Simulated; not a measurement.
# Sb_Li (site 2) (+1) in a 88-atom cell of Li5SbO5 (C2/m), part 2 of 2

One charge state (+1) of a antisite in Li5SbO5 (C2/m), run in a cell of 88 host atoms with 1 Li taken out and 1 Sb put in.

Plane-wave PAW DFT, PBEsol; relaxation and single points of a defect supercell at fixed charge in a uniform background.

So far: The structure; Geometry, PBEsol.

**3. Levels and charges at this geometry**

Level of this step: plane-wave PAW DFT, PBEsol; single point of a charged defect supercell on the structure relaxed with PBEsol.

Defect states can disperse in a cell of this size, so the energy is taken again at a 2×2×2 shifted mesh, on the relaxed structure. This run also reports how far each state near the gap is spread, and the spin density at the nuclei.

The sampling is now a 2×2×2 shifted mesh.

qp1_M1.point/input.yaml reads:

```yaml
crystal:
  checkpoint: "../qp1_M1.relax.run"
  host: checkpoint
total_charge: 1
basis:
  ecutwfc: 420
  xc_grid: 2
hamiltonian:
  xc: pbesol
kpoints:
  mp_grid: { grid: [2, 2, 2], shift: [0.5, 0.5, 0.5] }
magnetization:
  spin_polarized: true
  initial_magnetization: 1
  spin_locking: { lock_magnetization: hard }
scf:
  occupations: { method: fermi_dirac, width: 0.01 }
  max_iter: 60
output:
  forces: true
  eigenvalues: true
  charged_corrections:
    epsilon: [3.28, 3.42, 3.24]
    static_epsilon: [[14.06, 0.0, 0.71], [0.0, 11.71, 0.0], [0.71, 0.0, 10.3]]
    defect_position: [0.5, 0.5, 0.75]
  eigenstates: { localisation: true }
  populations: true
  efg: {}
  band_densities: [{ bands: [v1, v1] }, { bands: [c1, c1] }]
  write_density: true
  write_potential: true
  volumetric_format: npy
  elf: true
checkpoint:
  read: "../qp1_M1.relax.run"
  write: "../qp1_M1.point.run"
  compress: false
  write_wavefunctions: false
  write_every: 100000
```

On the command line:

```sh
dft run input.yaml --threads 4 --pin off --max-ram 7536MiB --backend cpu --events-out ev --progress --plain --runs-dir out
```

Numbers of over 12 decimals in the logs are rounded to 6 here.

The program printed:

```text
[...]
crystal.checkpoint: the structure is that of <dir>, a `relax` run, at its step 8: its result, under pbesol at a charge of 1 e; 88 atoms read, 0 with a starting moment; crystal.structure_sha256 for this input is
Sb: output.efg is read without spin–orbit coupling, which moves field gradients at and beside such atoms by some per cent and up to a factor of two; PAW files take it under magnetization.noncollinear and magnetization.spin_orbit
[...]
Crystal: 88 atoms, lattice volume = 855.080 Å³
Basis set: ecut = 420 eV, 16739 PW (Γ), exchange–correlation on 144×144×160 points (8 copies of the dense FFT grid, shifted against one another)
Bands: 334, of which v1, the nominal top of the filled ones, is band 246 counted from 1 (245 counted from 0)
Symmetry: 1 space group operations
[...]
k-points: 4 of 8 (time reversal used)
[...]
Stability of the state it starts from, as read at its close in the collinear treatment: not read negative (Ritz values of 1 − χ₀K, real part plus size of imaginary part, from 0.97 to 1.1, by its mixing steps under no symmetry); [...]
Starting moments: Σ|m| = 1 μB on 88 of 88 sites; this step starts from the density that it was given
[...]
iter 1 solved again at ethr=1.72e-6 eV; its pass at ethr=3.10e-3 eV (dr2=8.44e-3 eV) is discarded
[...]
SCF iter   8: F=-88093.417207 eV  HF=-88093.417207 eV  |F-HF|=1.08e-9  |Δ(HF+E_count)|=   5.59e-8  Δρ=9.32e-7 (↑9.02e-7 ↓9.32e-7)  dr2=2.49e-8  dr2_m=1.09e-10  M=1.000 μB ∫|m|=1.049 μB  ethr=1.85e-11  ⟨swp⟩=7.8  Hψ=13400  notcnv=0
SCF 1 converged in 8 iterations: F = -88093.417207 eV  dr2 = 2.49e-8
[...]
SCF converged after 8 iterations
[...]
Magnetization: 1.0000 μB (246.0000 up, 245.0000 down)
Absolute magnetization: 1.0548 μB (∫|ρ↑−ρ↓|, with the PAW one-centre terms)
[...]
Per-site moments (μB) at R_I (Å): [(-4.0910420320525676e-7, 0.795011), (1.4209565856441159e-5, 0.806277), (0.00150996, 0.801454), [... 85 left out ...]
Free energy (F): -88093.417207 eV
[...]
Internal energy: -88093.417207 eV  (E = F + TS)
E sigma→0 (E₀):  -88093.417207 eV
Fermi energy:    7.930610 (↑ 8.108509, ↓ 7.017051) eV
[...]
--- Forces (eV/Å), atoms counted from 1 ---
  atom   1  Li     0.00545376     0.00040546     0.00857012
  atom   2  Li    -0.00014559     0.00013651    -0.00105141
  [... 13 atoms left out ...]
  atom  16  Li    -0.01557664     0.00040016    -0.00706701
  [... 3 atoms left out ...]
  atom  20  O      0.00277667    -0.00163467     0.04400700
  [... 1 atom left out ...]
  atom  22  O      0.01941019    -0.01986946    -0.03661981
  [... 35 atoms left out ...]
  atom  58  Li    -0.00358812     0.01074267     0.01877584
  atom  59  Li     0.00309051     0.01041712    -0.01882089
  [... 18 atoms left out ...]
  atom  78  Li     0.01454832    -0.00176035     0.00767899
  atom  79  Sb    -0.00327855    -0.01627581    -0.00283553
  [... 3 atoms left out ...]
  atom  83  Sb    -0.01203840     0.01478402     0.04016156
  atom  84  O     -0.01710802    -0.01790448     0.03489737
  [... 2 atoms left out ...]
  atom  87  O      0.00340365    -0.00377431    -0.04307343
  [... 1 atom left out ...]
  max |Σ_I F_I| component: 2.91e-5 eV/Å
--- PAW observables at the nuclei: V_zz in 10²¹ V/m², potentials from the cell's mean, atoms counted from 1 ---
  [... 30 lines on atoms farther from the defect left out ...]
  atom  16  Li V_zz =    -0.235008   η = 0.8870   by run symmetry: allowed
            electrostatic potential = -169.483630 V   contact ρ = 92.999855 e/Å³   contact ρ_s (e/Å³): all electrons -0.001295, valence -0.001298
  [... 6 lines on atoms farther from the defect left out ...]
  atom  20  O  V_zz =    -7.007556   η = 0.8370   by run symmetry: allowed
[...]
atom  22  O  V_zz =    -6.305585   η = 0.9788   by run symmetry: allowed
[...]
atom  58  Li V_zz =    +0.119979   η = 0.7232   by run symmetry: allowed
[...]
atom  59  Li V_zz =    +0.119913   η = 0.7059   by run symmetry: allowed
[...]
atom  78  Li V_zz =    -0.235651   η = 0.8831   by run symmetry: allowed
[...]
atom  79  Sb V_zz =   -54.419745   η = 0.1006   by run symmetry: allowed
[...]
atom  83  Sb V_zz =   +10.299045   η = 0.2763   by run symmetry: allowed
[...]
atom  84  O  V_zz =    -6.305989   η = 0.9794   by run symmetry: allowed
[...]
atom  87  O  V_zz =    -7.008482   η = 0.8376   by run symmetry: allowed
[...]
--- Charged-cell corrections in eV (Makov–Payne, q = +1.000 e, ε = [3.280, 3.420, 3.240] of the electrons, [[14.060, 0.000, 0.710], [0.000, 11.710, 0.000], [0.710, 0.000, 10.300]] with the ions) ---
[...]
F Makov-Payne    = n/a  (the rows are of the electrons' constant alone; dft place-levels tells what screens the charge)
[...]
--- Band table (eV; the first three rows and the last of 8) ---
[...]
[... further k-points left out ...]
--- Löwdin populations: 88 sites ---
  site symbol       q [e]    m [muB]
     0     Li      2.2581     0.0000
     1     Li      2.2429     0.0001
  [... 13 atoms left out ...]
    15     Li      2.2610     0.0004
  [... 3 atoms left out ...]
    19      O      6.9277     0.0638
  [... 1 atom left out ...]
    21      O      6.9444     0.0723
  [... 35 atoms left out ...]
    57     Li      2.2724     0.0114
    58     Li      2.2724     0.0114
  [... 18 atoms left out ...]
    77     Li      2.2610     0.0004
    78     Sb     14.0807     0.6013
  [... 3 atoms left out ...]
    82     Sb     12.8621    -0.0022
    83      O      6.9443     0.0724
  [... 2 atoms left out ...]
    86      O      6.9275     0.0638
  [... 1 atom left out ...]
  spilling = 0.009212 (of n_electrons = 491.000000)
--- Band densities, each state counted as filled ---
  window                                       electrons  max residual (eV)  cut levels
  bands: [v1, v1]                    1.000000 + 1.000000             4.4e-5           0
  bands: [c1, c1]                    1.000000 + 1.000000             3.0e-4           0
```

It took 7.8 min on 4 threads of Arm Neoverse N1, shared host; peak memory 5.7 GiB.

Under PBEsol at a 2×2×2 shifted mesh the largest force component on this structure is 0.04 eV/Å.

States next to the filling edge at the first k-point, on the run's own zero (eigenstates.tsv). The participation number counts the atoms that a state is spread over, of 88; bands count from 0.

| spin | band | energy (eV) | occupation | participation | largest share on | share |
| --- | --- | --- | --- | --- | --- | --- |
| down | 239 | 5.177 | 1.00 | 36.0 | O54 | 0.05 |
| down | 240 | 5.194 | 1.00 | 16.6 | O8 | 0.09 |
| down | 241 | 5.227 | 1.00 | 28.2 | O53 | 0.06 |
| down | 242 | 5.234 | 1.00 | 31.0 | O31 | 0.06 |
| down | 243 | 5.282 | 1.00 | 27.3 | O86 | 0.06 |
| down | 244 | 5.693 | 1.00 | 9.1 | Sb79 | 0.24 |
| down | 245 | 8.356 | 0.00 | 5.9 | Sb79 | 0.38 |
| down | 246 | 8.930 | 0.00 | 49.1 | Sb83 | 0.05 |
| down | 247 | 9.178 | 0.00 | 40.2 | Sb83 | 0.06 |
| down | 248 | 9.259 | 0.00 | 50.0 | Sb39 | 0.04 |
| down | 249 | 9.550 | 0.00 | 34.5 | Sb28 | 0.06 |
| up | 240 | 5.193 | 1.00 | 16.3 | O8 | 0.09 |
| up | 241 | 5.221 | 1.00 | 32.7 | O53 | 0.06 |
| up | 242 | 5.231 | 1.00 | 26.8 | O31 | 0.06 |
| up | 243 | 5.279 | 1.00 | 27.7 | O86 | 0.06 |
| up | 244 | 5.568 | 1.00 | 10.8 | Sb79 | 0.21 |
| up | 245 | 7.500 | 1.00 | 5.4 | Sb79 | 0.39 |
| up | 246 | 8.898 | 0.00 | 48.2 | Sb83 | 0.05 |
| up | 247 | 9.162 | 0.00 | 39.5 | Sb83 | 0.06 |
| up | 248 | 9.245 | 0.00 | 50.3 | Sb39 | 0.04 |
| up | 249 | 9.543 | 0.00 | 34.5 | Sb28 | 0.06 |
| up | 250 | 10.276 | 0.00 | 16.3 | Sb79 | 0.21 |

Under PBEsol at the first k-point of a 2×2×2 shifted mesh, the highest filled state is spin up, spread over 5 of 88 atoms, and the lowest empty one, 0.86 eV above it, is spin down, spread over 6 of 88 atoms.

Valence electrons by atom (Löwdin), nearest atoms first, with the excess over far atoms of the same element, which can also hold differences between inequivalent host sites (the log counts sites from 0):

| atom | distance from the centre (Å) | electrons | excess |
| --- | --- | --- | --- |
| Sb79 | 0.46 | 14.081 | 1.210 |
| O22 | 2.11 | 6.944 | -0.109 |
| O84 | 2.11 | 6.944 | -0.109 |
| O87 | 2.17 | 6.928 | -0.125 |
| O20 | 2.17 | 6.928 | -0.125 |
| Li16 | 2.86 | 2.261 | 0.006 |
| Li78 | 2.86 | 2.261 | 0.006 |
| Li59 | 3.03 | 2.272 | 0.017 |

The largest moments in the atoms' spheres: Sb79 0.11, O84 0.07, O22 0.07, O20 0.06, O87 0.06, O88 0.00 μB.

Contact couplings A = (2/3) μ0 ge μB gN μN ρs / (2S h), for each element's most abundant magnetic isotope:

| atom | isotope | distance from the centre (Å) | contact spin density (e/Å³) | A (MHz) |
| --- | --- | --- | --- | --- |
| Sb79 | 121Sb | 0.46 | 14.4 | 2294.5 |
| O84 | 17O | 2.11 | 0.398 | -35.7 |
| O22 | 17O | 2.11 | 0.397 | -35.6 |
| O20 | 17O | 2.17 | 0.331 | -29.7 |
| O87 | 17O | 2.17 | 0.331 | -29.7 |
| Sb28 | 121Sb | 5.17 | 0.107 | 17.1 |
| Sb61 | 121Sb | 5.17 | 0.107 | 17.1 |
| Sb72 | 121Sb | 3.04 | -0.0611 | -9.7 |
| Sb83 | 121Sb | 3.04 | -0.0605 | -9.7 |
| Sb6 | 121Sb | 4.97 | 0.0156 | 2.5 |

Spin density in the ac plane at fractional y = 0.500, through the centre, with atoms of Li and Sb within 0.45 Å of it.

Ten even steps from '_' (0.00 e/Å³) to '@' (0.12 e/Å³), each cell a mean:
```
__________________________________________________________
__________________________________..--..__________________
__________________....____________..::____________________
____________________________......________________________
__________________________..==**##==..____________________
________________________..::--**@@++..____________________
________________________..::--****::______________________
__________________________..----..__....__________________
__________________________________..::____________________
__________________________________________________________
____________________..____________________________________
__________________..______________________________________
__________________________________________________________
__________________________________________________________
__________________________________________________________
__________________________________________________________
__________________________________________________________
__________________________________________________________
__________________________________________________________
__________________________________________________________
__________________________________________________________
__________________________________________________________
__________________________________________________________
__________________________________________________________
```
Columns run along a (10.5 Å), rows up along c (11.6 Å). Atoms in or near the plane, at fractional coordinates: Li at (0.00, 0.25), Sb at (0.00, 0.00), Li at (0.00, 0.75), Sb at (0.00, 0.50), Li at (0.51, 0.25), Sb at (0.50, 0.01), Sb at (0.44, 0.75), Sb at (0.50, 0.49).

Valence density in the ac plane at fractional y = 0.500, through the centre, with atoms of Li and Sb within 0.45 Å of it. It is the smooth field of the valence electrons, not physical close to the nuclei.

Ten steps, logarithmic in the rise over the least value, from '0' (0 e/Å³) to '9' (17 e/Å³), each cell a mean:
```
86333210000146764333210001368
43455310002233323454210012234
12454210124432112443100134332
12332100245532222221000245421
32100000134334443100001233212
75000000011247763100000111026
62112210001257752111100000026
01244310001234322343200001111
12344310012332112443200124431
23332100134542222332000245532
65421000134433454210000244435
98421000122236996311000112358
86333210001248985332100001368
43455310001235643454210012334
12454310012332223554200123332
12332100134431112332000244421
32100000123321231100000233211
75100000011104773000000011026
63112210000004651133210000025
11244310001111112455310001111
12344310013432113454210124431
23332100134543333332100245532
66421000123435786310000234435
98421000011247996311000112358
```
Columns run along a (10.5 Å), rows up along c (11.6 Å). Atoms in or near the plane, at fractional coordinates: Li at (0.00, 0.25), Sb at (0.00, 0.00), Li at (0.00, 0.75), Sb at (0.00, 0.50), Li at (0.51, 0.25), Sb at (0.50, 0.01), Sb at (0.44, 0.75), Sb at (0.50, 0.49).

ELF in the ac plane at fractional y = 0.500, through the centre, with atoms of Li and Sb within 0.45 Å of it. It is the smooth field of the valence electrons, not physical close to the nuclei.

Ten even steps from '_' (0.00) to '@' (0.95), each cell a mean:
```
__..--++****==..____....::..__..::==**##**::____....::..__
::--**%%%%%%++..__::====--::::::==##%%%%##--__..::----::::
::++%%%%%%##--__--##%%%%**--..::++##%%##++....==####**==::
..==##%%**--__..**%%%%%%**--..::--====--..__--##%%%%##++..
::....::..____..++####++--::::::----..______--##%%%%**--..
@@++__......____::----::::..__..----::..____..--++==::..##
**..::++##**==..____..::::....::----==++==..__________..**
__::**%%%%%%**::____..::::::::::--**##%%##--____::==++--..
..--**%%%%%%++....--++**==::..::==##%%%%**::__--##%%%%##--
::::==****==..__==##%%%%##==..::==****++::__::**%%%%%%**--
....::::::____..++%%%%##++--::..::::::..____::##%%##**--::
____::::::..____--++++==::..____..::::::..__..--====--..__
__..--++****--____......::______..--++**++::____....::..__
::--**%%%%%%++..__..::::::....::==##%%%%##--____::----::::
::++##%%%%##--__..==****++--::--**%%%%%%**..__==**##**==::
..==##%%##==__..==##%%%%**--..::++####++::__::##%%%%##++..
::....::..____..++##%%%%++....::..::::..____::**%%%%##--__
@@**__......____::==++==..--@@%%::__::::::____::====::..##
**::::++##**--..__________--##==..++####**--__________..**
__::**%%%%%%++..__..--++==..__..==%%%%%%%%++____::==++--..
..--**%%%%##==....++%%%%##++::::++##%%%%##--__--##%%%%##--
::::==**++==..__==%%%%%%##==::::--++**++--__..**%%%%%%**--
....::::..____..==####**==::____..::::..____::**%%##**--..
____::::::::..__::====--::______..::::::::__..--====--..__
```
Columns run along a (10.5 Å), rows up along c (11.6 Å). Atoms in or near the plane, at fractional coordinates: Li at (0.00, 0.25), Sb at (0.00, 0.00), Li at (0.00, 0.75), Sb at (0.00, 0.50), Li at (0.51, 0.25), Sb at (0.50, 0.01), Sb at (0.44, 0.75), Sb at (0.50, 0.49).

From the caveats of place-levels on the PBEsol run of this state at a 2×2×2 shifted mesh, each cut to its opening words:

- charge +1 (1 μB): the far atoms show a dipole or second moment of the defect's charge, for which the correction takes or leaves out 0.055 eV: further moments aren't read, and [...]

**4. What came out**

```
charge                                                                 : +1
total moment                                                           : 1.00 μB, locked in the input
energy gained in the first finished relaxation of this state as set up : 3.59 eV, from the randomly displaced start
largest displacement from the ideal sites                              : 0.46 Å
neighbours of Sb79                                                     : O 2.16, O 2.16, O 2.21, O 2.21, Li 2.86, Li 2.86, Li 2.90, Li 2.90 Å
move of Sb79 off its site                                              : 0.46 Å
highest filled state at the first k-point                              : spin up, spread over 5 of 88 atoms
lowest empty state at the first k-point                                : 0.86 eV above it, spin down, spread over 6 of 88 atoms
largest contact hyperfine coupling                                     : 2294 MHz (121Sb, Sb79)
```

**Reading.** At charge +1 the cell relaxes by 3.59 eV from its start (a figure that depends in part on that start) in its first finished relaxation; after the last one (PBEsol) atoms stand up to 0.46 Å from the ideal sites; at the first k-point the highest filled state is spread over 5 of 88 atoms and the lowest empty one lies 0.86 eV above it. place-levels (PBEsol) holds charge +1 at 1 μB, and puts (+2/+1) at 2.47 eV (no change of the lowest state) and (+1/0) at 2.04 eV (no change of the lowest state) above the valence top, with a gap of 3.13 eV. The energy fell by 3.589 eV from the randomly displaced start; against the sites as typed, Sb79 ends farthest off, by 0.46 Å, once the mean shift is taken out. Against a neutral run at the same places, place-levels reads the difference in charge as narrow (1.17 Å where it is widest against the cell, wide from 1.28 Å); the carrier so read can be that of either run. What this leaves open: the images are only 8.1 Å apart; PBEsol makes the gap too small and tends to spread out bound carriers; spin–orbit coupling, which can matter with heavy atoms, is left out.

[Logs are printed without paths, hosts, clocks, repeated set-up lines and the standing remarks that a program may print on its own settings, such as how far it seeks lower states.]

[Hosts, paths, dates, database ids (printed as entryN), source tags and the programs' standing remarks are cut or masked in the printed files.]

[A defect's name tells the site on which it was built; relaxed atoms can leave that site.]

[For some hosts the program warned that the k-mesh of the response run may be too coarse for force constants and the static dielectric constant; such warnings are not shown here.]
